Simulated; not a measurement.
# An electron started on one V atom in VClO (Pmmn), part 3 of 3

Aim: find out whether an added electron stays on one V atom in VClO (Pmmn) by distorting the lattice there, how its energy compares with the band edge, and how the answer depends on the level of theory. The model is a cell of 48 host atoms.

Plane-wave PAW DFT, PBEsol+U; relaxation of all atoms of a supercell at fixed charge in a uniform background; PAW set soft_1.

So far. Step 3 (The states that it is compared with): Among the unlike neighbours of V14, the distance changes most, or as much as any, to O24, from 1.98 to 2.08 Å. Step 4 (States in the gap, PBEsol+U (4 eV)): Under PBEsol+U (4 eV) at the zone centre alone, the highest filled state is spin up, spread over 2 of 48 atoms, and the lowest empty one, 1.06 eV above it, is spin down, spread over 10 of 48 atoms.

## Step 5: Placing the level against the band edges

Level of this step: place-levels on PBEsol+U runs: charge-transition levels and formation energies with image-charge correction and potential alignment at the atomic sites; PAW set soft_1.

A charged cell interacts with its images and has another zero of potential than the host, so place-levels corrects and aligns it with a run of the defect-free crystal.

Input file levels.U4.yaml:

```yaml
host:
  run: host.U4.run
  pristine: true
states: [qm1_M1_trap.U4.run, q0_M0_ideal.U4.run]
geometry_from:
  qm1_M1_trap.U4.run: qm1_M1_trap.U4relax.run
  q0_M0_ideal.U4.run: q0_M0_ideal.U4relax.run
  host.U4.run: host.U4relax.run
chemical_potentials: {}
```

Launch:

```bash
$ dft place-levels levels.U4.yaml -- --threads 4 --pin off --max-ram 9420MiB
```

Numbers of over 12 decimals in the logs are rounded to 6 here.

Log:

```text
[...]
(0/-1) 1.862 eV above the valence edge, 0.145 eV under the conduction edge
formation energy of charge 0: -0.000 eV with the Fermi level at the valence edge
formation energy of charge -1: +1.862 eV with the Fermi level at the valence edge
  edges by pbesol of host.levels_from (<dir>), its mesh sampled to repeats of 8.35 Å (the valence edge -0.000 eV and the conduction edge -0.020 eV from those of the host's own run), gap 2.007 eV; the host is sampled to repeats of 8.35 Å
  the defect's cells are sampled to repeats of 8.35 Å, like sampling
  charge 0: +0.000 eV for its dipole among its images, +0.000 omitted
  charge -1: -72111.5913 eV with its correction of +0.256 eV, at epsilon [9.13, 9.05, 3.93], aligned at sites: +0.0535 eV, mean over 27 atomic sites at or beyond 4.17 Å from the defect at [0.3750, 0.6250, 0.1098], with +0.000000 for the charge's moments and [...]
  charge -1: by its spins about the atoms it stands at 0.375 0.625 0.113, with an rms radius of about 1.7 Å (1.1 1.1 0.8 Å across the planes of the cell's vectors)
  of states[1] (q0_M0_ideal.U4.run): its only k-point is the zone centre, where a defect's energies can be off by tenths of an eV or more: see "From the zone centre to a mesh" in the quickstart; stability_check_not_made
  of states[0] (qm1_M1_trap.U4.run): its only k-point is the zone centre, where a defect's energies can be off by tenths of an eV or more: see "From the zone centre to a mesh" in the quickstart; [...]
Finding the band edges on the unit cell
scf.lower_state_search is light: the run mostly follows only what its SCF or, in some runs, a test of equal spin channels shows. [...]
[...]
name "PBEsol"
  cite "Perdew et al., Phys. Rev. Lett. 100, 136406 (2008) doi:10.1103/PhysRevLett.100.136406"
  cite "Perdew, Burke & Ernzerhof, Phys. Rev. Lett. 77, 3865 (1996) doi:10.1103/PhysRevLett.77.3865"
  parent pbesol
[...]
Crystal: 12 atoms, lattice volume = 210.226 Å³
Basis set: ecut = 420 eV, 4129 PW (Γ), exchange–correlation on 72×72×120 points (8 copies of the dense FFT grid, shifted against one another)
Bands: 67, of which v1, the nominal top of the filled ones, is band 52 counted from 1 (51 counted from 0)
Symmetry: 8 space group operations
[...]
k-points: 3 of 4
[...]
Starting moments: Σ|m| = 6 μB on 4 of 12 sites
Starting magnetic order: antiferromagnet; an inversion exchanges its spin sublattices: spin-degenerate at every k-point
[...]
SCF iter   1: F=—  HF=-18040.932899 eV  |F-HF|=—  |Δ(HF+E_count)|=         —  Δρ=1.19e-1 (↑1.19e-1 ↓1.19e-1)  dr2=2.75e2  dr2_m=5.72e0  M=0.000 μB ∫|m|=13.242 μB  β_m=1.00  ethr=3.10e-3  ⟨swp⟩=5.2  Hψ=1339  notcnv=0  defer=74
all-band conjugate gradients solve this SCF's bands
[...]
SCF iter   2: F=—  HF=-18026.309374 eV  |F-HF|=—  |Δ(HF+E_count)|=    1.46e1  Δρ=4.19e-2 (↑4.19e-2 ↓4.19e-2)  dr2=8.31e0  dr2_m=1.45e0  M=0.000 μB ∫|m|=9.313 μB  β_m=0.30  ethr=3.10e-3  ⟨swp⟩=4.0  Hψ=914  notcnv=0  defer=76
WARN: iter 2: σ=0 fill of 52 bands saw a band overlap (occupied 6.3209 eV > unoccupied 6.2204 eV) — on an unconverged iterate often a transient of an unconverged empty band; one that stands at the close is told there (band_overlap_at_count); [...]
SCF iter   3: F=—  HF=-18026.985479 eV  |F-HF|=—  |Δ(HF+E_count)|=   6.76e-1  Δρ=2.63e-2 (↑2.63e-2 ↓2.62e-2)  dr2=3.34e0  dr2_m=6.43e-1  M=0.000 μB ∫|m|=9.363 μB  β_m=1.00  ethr=3.10e-3  ⟨swp⟩=2.3  Hψ=774  notcnv=0  defer=60
[...]
SCF iter  13: F=—  HF=-18029.656205 eV  |F-HF|=—  |Δ(HF+E_count)|=   7.93e-3  Δρ=8.51e-4 (↑8.51e-4 ↓8.51e-4)  dr2=2.13e-5  dr2_m=1.39e-3  M=0.000 μB ∫|m|=8.450 μB  β_m=0.30  ethr=1.67e-7  ⟨swp⟩=2.3  Hψ=660  notcnv=0  defer=78
[...]
spin-set hold released at iteration 13 (site moments contracting): the magnetisation degrees of freedom join the quasi-Newton model from the next iteration; the mixer history was flushed
SCF iter  14: F=—  HF=-18029.660805 eV  |F-HF|=—  |Δ(HF+E_count)|=   4.60e-3  Δρ=7.40e-4 (↑7.40e-4 ↓7.40e-4)  dr2=6.68e-5  dr2_m=1.03e-3  M=0.000 μB ∫|m|=8.433 μB  β_m=0.64  ethr=2.05e-8  ⟨swp⟩=2.3  Hψ=692  notcnv=0  defer=64
[...]
SCF iter  20: F=-18029.668095 eV  HF=-18029.668095 eV  |F-HF|=2.91e-10  |Δ(HF+E_count)|=   6.66e-8  Δρ=1.11e-6 (↑1.11e-6 ↓1.10e-6)  dr2=3.60e-9  dr2_m=1.22e-9  M=0.000 μB ∫|m|=8.364 μB  ethr=9.62e-11  ⟨swp⟩=11.0  Hψ=1667  notcnv=0
SCF 1 converged in 20 iterations: F = -18029.668095 eV  dr2 = 3.60e-9
[...]
NSCF: frozen V_eff on 52 k-points
[...]
SCF converged after 20 iterations
Magnetization: 0.0000 μB (52.0000 up, 52.0000 down)
Absolute magnetization: 8.3826 μB (∫|ρ↑−ρ↓|, with the PAW one-centre terms)
[...]
Per-site moments (μB) at R_I (Å): [(1.529514, 0.815640), (1.529514, 0.815640), (-1.529514, 0.815640), [... 9 left out ...]
Free energy (F): -18029.668095 eV
[...]
Internal energy: -18029.668095 eV  (E = F + TS)
E sigma→0 (E₀):  -18029.668095 eV
Fermi energy:    5.219055 eV
[...]
--- Band table (eV; the first three rows and the last of 6) ---
[...]
[... further k-points left out ...]
  band table: 67 of 67 bands, residual norms ≤ 1.0e-3 eV; checked for missing levels (by up to 7 random probe vectors, on a GPU possibly others besides, in at most 1 round, or by a solve in the whole basis): settled at every k-point
Occupation matrices written to <dir>
Analysis tables were printed to stdout; those that stand in <dir> are files there too
```

Elapsed: 2.1 min, on 4 threads of Arm Neoverse V1, shared host.

Counted from the neutral cell, this state lies 0.14 eV below a free electron at the conduction bottom.

## Step 6: Koopmans check

With the atoms held, the electron is taken out again. If the energy is linear in the filling of the trapped state, its one-particle level equals the difference of the two total energies; the miss tells whether the cure for self-interaction is too weak or too strong.

Input file vertical.U4.yaml:

```yaml
host:
  run: host.U4.run
  pristine: true
states: [qm1_M1_trap.U4.run, q0_M0_ideal.U4.run]
geometry_from:
  qm1_M1_trap.U4.run: qm1_M1_trap.U4relax.run
  q0_M0_ideal.U4.run: q0_M0_ideal.U4relax.run
  host.U4.run: host.U4relax.run
  qm1_M1_trap.U4.at_q0.run: qm1_M1_trap.U4relax.run
chemical_potentials: {}
epsilon: [4.61, 3.97, 3.24]
static_epsilon: [9.13, 9.05, 3.93]
vertical:
  - { from: qm1_M1_trap.U4.run, to: qm1_M1_trap.U4.at_q0.run, alignment: { sites: { defect_position: [0.375, 0.625, 0.109837] } } }
```

Launch:

```bash
$ dft place-levels vertical.U4.yaml -- --threads 4 --pin off --max-ram 9420MiB
```

Log:

```text
[...]
(0/-1) 1.862 eV above the valence edge, 0.145 eV under the conduction edge
formation energy of charge 0: -0.000 eV with the Fermi level at the valence edge
formation energy of charge -1: +1.862 eV with the Fermi level at the valence edge
vertical -1 to 0: +0.783 eV against the conduction edge, -1.224 eV against the valence edge
  from vertical[0].from (qm1_M1_trap.U4.run) to vertical[0].to (qm1_M1_trap.U4.at_q0.run): correction -0.041 eV (with +0.000 eV of the moments' energy among images, +0.000 omitted), at epsilon [4.61, 3.97, 3.24], the first's at [9.13, 9.05, 3.93]; [...]
  one-particle level at charge -1: +1.559 eV over the valence edge, correction +0.532 eV
  of that level: its mesh has one k-point along a cell vector, or a list of points, so that it can be tenths of an eV off: output.eigenstates.nscf_kmesh removes part of the error, and two divisions an axis in kpoints.mp_grid remove most of it
  one-particle level at charge 0: +1.093 eV over the valence edge, correction -0.451 eV
[...]
the defect's cells are sampled to repeats of 8.35 Å, like sampling
  charge 0: +0.000 eV for its dipole among its images, +0.000 omitted
[...]
of vertical[0].from (qm1_M1_trap.U4.run): its only k-point is the zone centre, where a defect's energies can be off by tenths of an eV or more: see "From the zone centre to a mesh" in the quickstart; [...]
  of vertical[0].to (qm1_M1_trap.U4.at_q0.run): its only k-point is the zone centre, where a defect's energies can be off by tenths of an eV or more: see "From the zone centre to a mesh" in the quickstart
```

The job ended after 0.64 s (4 threads).

For the trial state:

| vertical level from total energies (eV) | its correction (eV) | one-particle level at charge −1 (eV) | at charge 0 (eV) |
| --- | --- | --- | --- |
| 1.22 | 0.04 | 1.56 | 1.09 |

All above the valence top and corrected for the images. The level at charge −1 misses the vertical level by 0.33 eV, less than the image corrections that enter it (0.53 eV on the one-particle level, 0.04 eV on the vertical one), so the test is rough.

## Step 7: Relaxing again with PBEsol+U (2 eV)

U goes from 4.0 to 2.0 eV, from the same distorted start, to see how the trapping follows it.

Input file qm1_M1_trap.U2relax/input.yaml:

```yaml
crystal:
  lattice:
    - [6.65694836, 7.56533007, 0.0]
    - [-6.65694836, 7.56533007, 0.0]
    - [0.0, 0.0, 8.3486129]
  atoms:
    - { symbol: V, position: [0.125, 0.375, 0.109837], spin: 2.0 }
    - { symbol: V, position: [0.375, 0.125, 0.109837], spin: 2.0 }
[... 11 atom lines left out ...]
    - { symbol: V, position: [0.375, 0.625, 0.109837], spin: 3.0 }
[... 5 atom lines left out ...]
    - { symbol: Cl, position: [0.25, 0.75, 0.313605] }
[... 1 atom line left out ...]
    - { symbol: O, position: [0.242865, 0.757135, 0.950499] }
[... 1 atom line left out ...]
    - { symbol: O, position: [0.2424, 0.4924, 0.036565] }
[... 20 atom lines left out ...]
    - { symbol: O, position: [0.507135, 0.492865, 0.950499] }
[... 1 atom line left out ...]
    - { symbol: O, position: [0.5076, 0.7576, 0.036565] }
    - { symbol: O, position: [0.75, 0.5, 0.040757] }
  host:
    repeats: [2, 2, 1]
    atoms:
      - { symbol: V, position: [0.25, 0.75, 0.109837], spin: 2.0 }
      - { symbol: V, position: [0.75, 0.25, 0.109837], spin: 2.0 }
      # ... 10 more atoms of the perfect host
total_charge: -1
basis:
  ecutwfc: 420
  xc_grid: 2
hamiltonian:
  xc: pbesol
  hubbard:
    sites: [{ species: V, l: d, u_eff: 2.0 }]
    projectors: ortho-atomic
  pseudopotentials: { kind: paw, paw: { folder: soft_1 }, xc_functional: pbe }
kpoints:
  mp_grid: { grid: [1, 1, 1] }
magnetization:
  spin_polarized: true
  initial_magnetization: 1
  spin_locking: { lock_magnetization: hard }
scf:
  occupations: { method: fixed }
  max_iter: 60
output:
  forces: true
  charged_corrections:
    epsilon: [4.61, 3.97, 3.24]
    static_epsilon: [9.13, 9.05, 3.93]
    defect_position: [0.375, 0.625, 0.109837]
relax:
  f_tol: 0.025
  max_steps: 60
  random_displacement: { amplitude: 0.02, seed: 5425 }
checkpoint:
  write: "../qm1_M1_trap.U2relax.run"
  compress: false
  write_wavefunctions: true
  write_every: 100000
```

Launch:

```bash
$ dft run input.yaml --threads 4 --pin off --max-ram 9420MiB --backend cpu --events-out ev --progress --plain --runs-dir out
```

It took 2.9 min on 4 threads; peak memory 1.5 GiB; 11 min of CPU time.

The relaxation took 6 steps and gained 0.36 eV from the distorted start.

From the single point at the end of this step. The sizes of all changes add to about 0.9 μB, shared by about 12 atoms in effect: the carrier has spread out.

No level is given here: the program refused to align this charged cell with the host.

## Step 8: All levels of theory side by side

| level of theory | atoms | gap (eV) | atoms that share the moment | localised | energy against the free electron (eV) | Koopmans miss (eV) | time for the trial state |
| --- | --- | --- | --- | --- | --- | --- | --- |
| PBEsol+U (4 eV) | relaxed | 2.01 | 1.9 | yes | -0.14 | 0.33 | 2.8 min |
| PBEsol+U (2 eV) | relaxed | - | about 12 | no | - | - | 3.2 min |

## Step 9: Summary of results

- carrier localised (PBEsol+U (4 eV)): yes
- carrier localised (PBEsol+U (2 eV)): no
- energy of the electron against its band edge (PBEsol+U (4 eV)): -0.14 eV

**Reading.** With PBEsol+U (4 eV) the electron is localised, mostly on V14, and lies 0.14 eV below the free carrier: bound at this level, by a margin within the error of sampling and correction. Among the unlike neighbours of V14, the distance changes most, or as much as any, to O24, from 1.98 to 2.08 Å (PBEsol+U (4 eV)). The answer hangs on the method: localised after relaxing with PBEsol+U (4 eV), spread with PBEsol+U (2 eV). The Koopmans misses (0.33 eV with PBEsol+U (4 eV)) allow no firm verdict on self-interaction, since a miss is smaller than the correction that enters it. The host's magnetic order was assumed (antiferromagnetic in the unit cell, high spin) and need not be the ground state. The total moment is locked, so a carrier of the other spin direction was not tried. The point with the carrier in the undistorted cell ran without the search for lower states; even so the carrier is not fully spread there, so that point is no free carrier. One trial site was relaxed, so another site or form can lie lower. Limits: sampling at the zone centre alone can move energies of charged and open-shell states by tenths of an eV or more in cells of this size; the images are only 8.3 Å apart; gap and trapping depend on the U chosen (V d 4.0 eV).

[Logs are printed without paths, hosts, clocks, repeated set-up lines and the standing remarks that a program may print on its own settings, such as how far it seeks lower states.]

[Hosts, paths, dates, database ids (printed as entryN), source tags and the programs' standing remarks are cut or masked in the printed files.]

[For some hosts the program warned that the k-mesh of the response run may be too coarse for force constants and the static dielectric constant; such warnings are not shown here.]
